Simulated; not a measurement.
## VF3: orbital moments and g values

Aim: the g tensor that the resonance of VF3 should show and the anisotropy of its spins, with the hyperfine coupling at the magnetic ion.

Calculated with an electronic-structure code; DFT, PBE+U, plane-wave PAW, PAW set soft_2, collinear spin, scalar-relativistic.

Most raw output is cut from this account.

**1. Set-up**

Symmetry: R-3c, No. 167, trigonal system. The conventional cell has a = 5.168 Å, b = 5.168 Å, c = 13.438 Å, α = 90.00°, β = 90.00°, γ = 120.00°. Nearest to V lie 6 F at 1.94 Å. Nearest to F lie 2 V at 1.94 Å. Farther neighbours and most contacts between anions are not listed.

The structure is an entry of the Crystallography Open Database.

The 2 V moments of the cell that is run start parallel. In a paramagnet exchange averages the ions' tensors into one line, which the cell's tensor stands for; it tells nothing where the spins pair up instead.

**2. Parallel moments first**

Parallel moments are the state that a strong field would give, and the simplest one in which the ions' g tensors add up.

Input file input.yaml:

```yaml
crystal:
  lattice:
    - [2.584, 1.4918730956, 4.4793333333]
    - [-2.584, 1.4918730956, 4.4793333333]
    - [0.0, -2.9837461912, 4.4793333333]
  atoms:
    - { symbol: V, position: [0.0, 0.0, 0.0], spin: 2.0 }
    - { symbol: V, position: [0.5, 0.5, 0.5], spin: 2.0 }
    - { symbol: F, position: [0.6501, 0.25, 0.8499] }
    - { symbol: F, position: [0.25, 0.8499, 0.6501] }
    - { symbol: F, position: [0.8499, 0.6501, 0.25] }
    - { symbol: F, position: [0.3499, 0.75, 0.1501] }
    - { symbol: F, position: [0.75, 0.1501, 0.3499] }
    - { symbol: F, position: [0.1501, 0.3499, 0.75] }
magnetization:
  spin_polarized: true
kpoints:
  mp_grid: { grid: [4, 4, 4] }
scf:
  lower_state_search: "off"
  occupations: { method: fermi_dirac, width: 0.01 }
hamiltonian:
  xc: pbe
  hubbard: [{ species: V, l: d, u_eff: 3 }]
output:
  efg: { contact_densities: true, quadrupole_moments_barn: { V: -0.052 } }
  forces: true
  eigenstates:
    nscf_kmesh: { grid: [4, 4, 4] }
    top_band: c45
    magnetocrystalline_anisotropy:
      directions:
# [... lines on directions and stored grids left out ...]
```

Run with:

```console
dft run input.yaml --threads 2 --pin off --max-ram 5120MiB --backend cpu --events-out ev --progress --plain --runs-dir out
```

Elapsed: 2 min, on 2 threads of Arm Neoverse N1, shared host; peak memory 0.51 GiB.

The cell carries 4.00 μB, but the spin-orbit pass declined: the parallel state is no minimum against a turn of the moments, as in an antiferromagnet. The run is repeated with a compensated pattern of the same cell; there g counts the ions' own orbital moments, each along its spin, and leaves out the ligands' share.

**3. Spin density and spin-orbit coupling**

One collinear run gives the spin density, also at the nuclei; a second pass then couples the two spin channels by spin-orbit coupling for several directions of the moment, which gives orbital moments and direction energies. U = 3 eV on V is meant to offset the tendency of semilocal functionals to spread the spin.

input.yaml, as its differences from that of step 2:

```diff
@@ -7,3 +7,3 @@
     - { symbol: V, position: [0.0, 0.0, 0.0], spin: 2.0 }
-    - { symbol: V, position: [0.5, 0.5, 0.5], spin: 2.0 }
+    - { symbol: V, position: [0.5, 0.5, 0.5], spin: -2.0 }
     - { symbol: F, position: [0.6501, 0.25, 0.8499] }
```

The job ended after 2 min (2 threads; peak memory 0.5 GiB).

The moments cancel in the cell; S = 1 on each ion. V (atom 1) has 6 F at 1.94 Å round it and 1.51 μB in its sphere.

The spin-orbit pass by direction; the orbital moments are those of the ions, each taken along its own spin and added:

```csv
direction,energy (meV),orbital moment (μB),on atom 2 (μB)
[1 0 0],0.0000,-0.1729,-0.0865
[0 1 0],0.0000,-0.1729,-0.0865
[0 0 1],-2.0574,-0.0773,-0.0386
[1 1 0],0.0000,-0.1729,-0.0865
[1 0 1],-1.6179,-0.1258,-0.0629
[0 1 1],-1.6180,-0.1258,-0.0629
[1 1 1],-1.2077,-0.1416,-0.0708
```

With g(n) = 2.0023 + L(n)/S, L and S summed over the cell's ions (S = 2), fitted to a symmetric tensor and averaged over the point group, the principal values are:

```csv
g,axis x,axis y,axis z
1.9158,1.00,0.00,0.00
1.9159,0.00,1.00,0.00
1.9637,0.00,0.00,1.00
```

The direction energies differ by no more than the pass's own estimate of its error, or it warns of them, so no D is read from them.

Isotropic hyperfine couplings from the spin density at the nuclei:

```csv
atom,nucleus,atoms with this value,A_iso (MHz)
1,⁵¹V,2,-167.5
```

The ion's own value rests on core polarisation and comes out too small in this program at this level.

**4. Levels and settings side by side**

No level is known beforehand to be right for these quantities, so the functional, U and numerical settings are varied. All functionals run on PAW datasets made for PBE. Also left out: PBE, antiparallel, where the gap closes (under 0.06 eV), so that a single-ion reading fails.

Times are on 2 threads of Arm Neoverse N1, shared host.

```csv
run,mesh,time,moment (μB),g₁,g₂,g₃,A_iso ⁵¹V (MHz)
PBE+U V 3 eV,4×4×4,2 min,2.00,-,-,-,-165.1
"PBE+U V 3 eV, antiparallel",4×4×4,2 min,1.51 (sphere),1.9158,1.9159,1.9637,-167.5
"PBE+U V 2 eV, antiparallel",4×4×4,2 min,1.50 (sphere),1.9296,1.9296,1.9643,-167.2
"PBE+U V 3 eV, finer mesh, antiparallel",6×6×6,2.8 min,1.51 (sphere),1.9158,1.9158,1.9637,-167.5
"PBEsol+U V 3 eV, antiparallel",4×4×4,2 min,1.51 (sphere),1.8888,1.8888,1.9610,-162.5
```

**5. A run with a fault**

One setting is now spoilt on purpose, to see whether the program objects and how far the results move.

input.yaml, as its differences from that of step 3:

```diff
@@ -24,2 +24,3 @@
   hubbard: [{ species: V, l: d, u_eff: 3 }]
+  pseudopotentials: { kind: nc }
 output:
```

Elapsed: 0.03 s, on 2 threads; peak memory 0.032 GiB.

The program refused the input. The fault: these files carry no all-electron waves for contact densities or the pass. The fix: use PAW datasets.

**6. What came out**

| Item | Value |
| --- | --- |
| spin | S = 1 on V (as for V³⁺ d²), 6 F at 1.94 Å |
| g | ⊥ 1.9159, ∥ 1.9637 |
| A_iso on V, atom 1 | -167.5 MHz (⁵¹V) |

As a paramagnet of local spins, VF3 has S = 1 on each ion and g = ⊥ 1.9159, ∥ 1.9637 (PBE+U V 3 eV); the run puts the contact coupling on V at -167 MHz. The shift is negative: in a shell less than half full the orbital moment opposes the spin. The mean g shift is -0.061 at U = 2 eV and -0.071 at U = 3 eV. The run with finer mesh moves g by less than 0.0001. Over the levels the principal g values move by up to 0.0408. The ion's coupling is -165 MHz with parallel and -167 MHz with antiparallel moments. The difference is the field sent by the neighbours, and the disordered paramagnet lies between. Orbital moments are counted in the atomic spheres alone. The contact coupling of a d ion comes from core polarisation, which the runs underestimate, at times by more than half, by the functional and perhaps by the program's treatment of the core; the orbital part of the hyperfine coupling isn't included. This ion's orbital ground state is degenerate or nearly so in a regular site, where one determinant with spin-orbit coupling in second variation is unsure and g hangs on the level.

[Logs are printed without paths, hosts, clocks, repeated set-up lines and the standing remarks that a program may print on its own settings, such as how far it seeks lower states.]

[Hosts, paths, dates, database ids (printed as entryN), source tags and the programs' standing remarks are cut or masked in the printed files.]

[A later check with an all-electron program, on Mn²⁺ in one crystal, gave about the same coupling, so for Mn the shortfall against experiment is probably not the program's treatment of the core; other ions were not checked so.]
